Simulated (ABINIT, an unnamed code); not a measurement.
# Rb (Im-3m): phonons and their coupling to the electrons, part 4 of 7

Aim: phonons of metallic Rb (Im-3m) and how strongly they couple to the electrons.

ABINIT 10.8.3; DFT PBE, scalar-relativistic, plane waves, PseudoDojo norm-conserving pseudopotentials.

So far. Step 4 (Self-consistent run for the response): The cell stands at -0.23 GPa: the relaxation ran with a smoothed and higher cutoff and on another k mesh. Step 7 (Dispersion): All branches are real along the path. The relaxed cell has a = 5.677 Å (conventional setting).

The database entry behind the starting cell lists a temperature near 78 K, so it need not match the best structure at ambient conditions.

## (8) Density of states

Sums over the zone need many more wavevectors than were solved, so the interpolation is sampled on a dense mesh.

Input file anaddb.abi:

```
ddb_filepath "all_DDB"
output_file "anaddb.abo"
outdata_prefix "anaddb"
ifcflag 1
ngqpt 6 6 6
nqshft 1
q1shft 0.0 0.0 0.0
asr 1
chneut 0
dipdip 0
dipquad 0
quadquad 0
prtdos 2
ng2qpt 11 11 11
dosdeltae 4.5563e-06
ntemper 11
temperinc 100.0
tempermin 0.0
```

On the command line:

```bash
OMP_NUM_THREADS=1 anaddb anaddb.abi > anaddb.log
```

Numbers of over 12 decimals in the logs are rounded to 6 here.

anaddb.abo, the main output file:

```text
-outvars_anaddb: echo values of input variables ----------------------

 Flags :
     ifcflag         1
 Miscellaneous information :
         asr         1
      chneut         0
 Interatomic Force Constants Inputs :
      dipdip         0
     dipquad         0
    quadquad         0
      ifcana         0
      ifcout         0
 Description of grid 1 :
        brav         1
       ngqpt         6         6         6
      nqshft         1
      q1shft
                     0.00000000E+00  0.00000000E+00  0.00000000E+00
 Phonon DOS information :
   dosdeltae  4.55630000E-06
    dossmear  4.55633525E-06
 Description of grid 2 (Fourier interp. or BZ sampling):
      ng2qpt        11        11        11
      ngrids         4
      q2shft         0.00000000E+00  0.00000000E+00  0.00000000E+00

================================================================================

 read the DDB information and perform some checks

  ==== Info on the Cryst% object ====
 Real(R)+Recip(G) space primitive vectors, cartesian coordinates (Bohr,Bohr^-1):
 R(1)= -5.3636535  5.3636535  5.3636535  G(1)=  0.0000000  0.0932200  0.0932200
 R(2)=  5.3636535 -5.3636535  5.3636535  G(2)=  0.0932200  0.0000000  0.0932200
 R(3)=  5.3636535  5.3636535 -5.3636535  G(3)=  0.0932200  0.0932200  0.0000000
 Unit cell volume ucvol=  6.1722306E+02 bohr^3
 Angles (23,13,12)=  1.09471221E+02  1.09471221E+02  1.09471221E+02 degrees
 Time-reversal symmetry is present
 Reduced atomic positions [iatom, xred, symbol]:
    1)    0.0000000  0.0000000  0.0000000  Rb

 DDB file with 16 blocks has been read.

================================================================================

 Calculation of the interatomic forces

       Homogeneous q point set in the B.Z.
 Grid q points  :      216
 greater than 80, so only write 20 of them
  1)   0.00000000E+00  0.00000000E+00  0.00000000E+00
  2)   1.66666667E-01  0.00000000E+00  0.00000000E+00
  3)   3.33333333E-01  0.00000000E+00  0.00000000E+00
  4)   5.00000000E-01  0.00000000E+00  0.00000000E+00
  5)  -3.33333333E-01  0.00000000E+00  0.00000000E+00
  6)  -1.66666667E-01  0.00000000E+00  0.00000000E+00
  7)   0.00000000E+00  1.66666667E-01  0.00000000E+00
  8)   1.66666667E-01  1.66666667E-01  0.00000000E+00
  9)   3.33333333E-01  1.66666667E-01  0.00000000E+00
 10)   5.00000000E-01  1.66666667E-01  0.00000000E+00
 11)  -3.33333333E-01  1.66666667E-01  0.00000000E+00
 12)  -1.66666667E-01  1.66666667E-01  0.00000000E+00
 13)   0.00000000E+00  3.33333333E-01  0.00000000E+00
 14)   1.66666667E-01  3.33333333E-01  0.00000000E+00
 15)   3.33333333E-01  3.33333333E-01  0.00000000E+00
 16)   5.00000000E-01  3.33333333E-01  0.00000000E+00
 17)  -3.33333333E-01  3.33333333E-01  0.00000000E+00
 18)  -1.66666667E-01  3.33333333E-01  0.00000000E+00
 19)   0.00000000E+00  5.00000000E-01  0.00000000E+00
 20)   1.66666667E-01  5.00000000E-01  0.00000000E+00

 The interatomic forces have been obtained

================================================================================

 Calculation of phonon density of states

 Average speed of sound partial sums:     0.4768300312E-03 (at units)
-                                   =           1.0432 [km/s]

 Debye frequency from partial sums:     0.2182896812E-03 (Ha)
-                                 =     0.1436277106E+01 (THz)
-Debye temperature from partial sums:     0.6893042950E+02 (K)

 Average speed of sound:     0.2999080780E-03 (at units)
-                      =           0.6561 [km/s]

 Debye frequency from DOS:     0.1372959639E-03 (Ha)
-                        =     0.9033640458E+00 (THz)
-Debye temperature from DOS:     0.4335463640E+02 (K)

-
```

This step gave:

```yaml
share_of_modes_beyond_3i_cm_minus1_on_the_dense_interpolated_mesh: 0
zero_point_energy_per_atom: 5.68 meV
heat_capacity_at_300_k: 24.89 J/(mol atoms K)
vibrational_entropy_at_300_k: 74.92 J/(mol atoms K)
```

The phonon density of states has structure finer than the step of the table below, so its rows give means over 2.5 cm⁻¹, whole bins alone (the curve runs from -30 to 77 cm⁻¹). Peaks (cm⁻¹: height): 44.00: 0.258.

Tetrahedra. Phonon density of states against wavenumber; means over each step:

wavenumber (cm⁻¹), phonon density of states (1/cm⁻¹/cell) and a bar:
```
     -2.5      0.000 
      0.0      0.000 
      2.5      0.001 
      5.0      0.004 #
      7.5      0.010 ##
     10.0      0.029 ######
     12.5      0.051 ##########
     15.0      0.061 ############
     17.5      0.072 ###############
     20.0      0.078 ################
     22.5      0.063 #############
     25.0      0.062 #############
     27.5      0.068 ##############
     30.0      0.087 ##################
     32.5      0.094 ###################
     35.0      0.085 #################
     37.5      0.075 ###############
     40.0      0.079 ################
     42.5      0.147 ##############################
     45.0      0.135 ############################
     47.5      0.009 ##
     50.0      0.000
```

Harmonic thermodynamic functions per atom, summed over the density of states scaled to three modes an atom; melting is ignored. Thermodynamic functions:

| T (K) | F_vib (meV/atom) | S (J/mol-atom/K) | C_V (J/mol-atom/K) |
| --- | --- | --- | --- |
| 0 | 5.68 | 0 | 0 |
| 50 | -2.26 | 31.08 | 23.23 |
| 100 | -23.13 | 47.71 | 24.5 |
| 200 | -82.45 | 64.83 | 24.83 |
| 300 | -155.2 | 74.92 | 24.89 |
| 400 | -236.8 | 82.08 | 24.91 |
| 500 | -324.8 | 87.64 | 24.93 |
| 600 | -418.1 | 92.19 | 24.93 |
| 700 | -515.7 | 96.03 | 24.93 |
| 800 | -617 | 99.36 | 24.94 |
| 900 | -721.5 | 102.3 | 24.94 |
| 1000 | -828.9 | 104.9 | 24.94 |

At 300 K the heat capacity has reached 100 % of the Dulong-Petit value.

## (9) Levels on a dense mesh

The coupling is a sum over pairs of states at the Fermi level and needs a much denser mesh than the density does.

Input file nscf.abi:

```
# bands on a dense mesh
iscf -2
getden_filepath "gso_DEN"
tolwfr 1.0d-16
nbdbuf 2
prtwf 1

# basis, mesh and filling
ecut 20.0
ngkpt 24 24 24
nshiftk 1
shiftk 0.0 0.0 0.0
istwfk *1
occopt 7
tsmear 0.01
nband 10
nstep 100
diemac 1000000.0
prtebands 0
prtgsr 0

# cell and atoms
acell 3*1.0 Angstrom
rprim 
    -2.838323223 2.838323223 2.838323223
    2.838323223 -2.838323223 2.838323223
    2.838323223 2.838323223 -2.838323223
ntypat 1
znucl 37
natom 1
typat 1
xred 
    0.0 0.0 0.0
pp_dirpath "./pseudo"
pseudos "Rb.upf"
```

On the command line:

```bash
OMP_NUM_THREADS=1 mpirun -n 16 abinit nscf.abi > nscf.log
```

nscf.abo, the main output file:

```text
[banners, grids, parts of the stress and lines that vanish by symmetry left out]
- input  file    -> nscf.abi
- output file    -> nscf.abo
- root for input  files -> nscfi
[...]
Symmetries : space group Im -3 m (#229); Bravais cI (body-center cubic)
[...]
mpw =        2659          nfft =       64000          nkpt =         413
[...]
== DATASET  1 ==================================================================
[...]
cutoff_energies: {ecut:  20.0, pawecutdg:  -1.0, }
[...]
-outvars: echo values of variables after computation
            acell      1.8897261259E+00  1.8897261259E+00  1.8897261259E+00 Bohr
================================================================================
```

(Part 4 of 7 ends here.)

[Host names and launcher messages were left out of these logs when they were recorded.]

[Logs are printed without paths, hosts, clocks, repeated set-up lines and the standing remarks that a program may print on its own settings, such as how far it seeks lower states.]

[Hosts, paths, dates, database ids (printed as entryN), source tags and the programs' standing remarks are cut or masked in the printed files.]
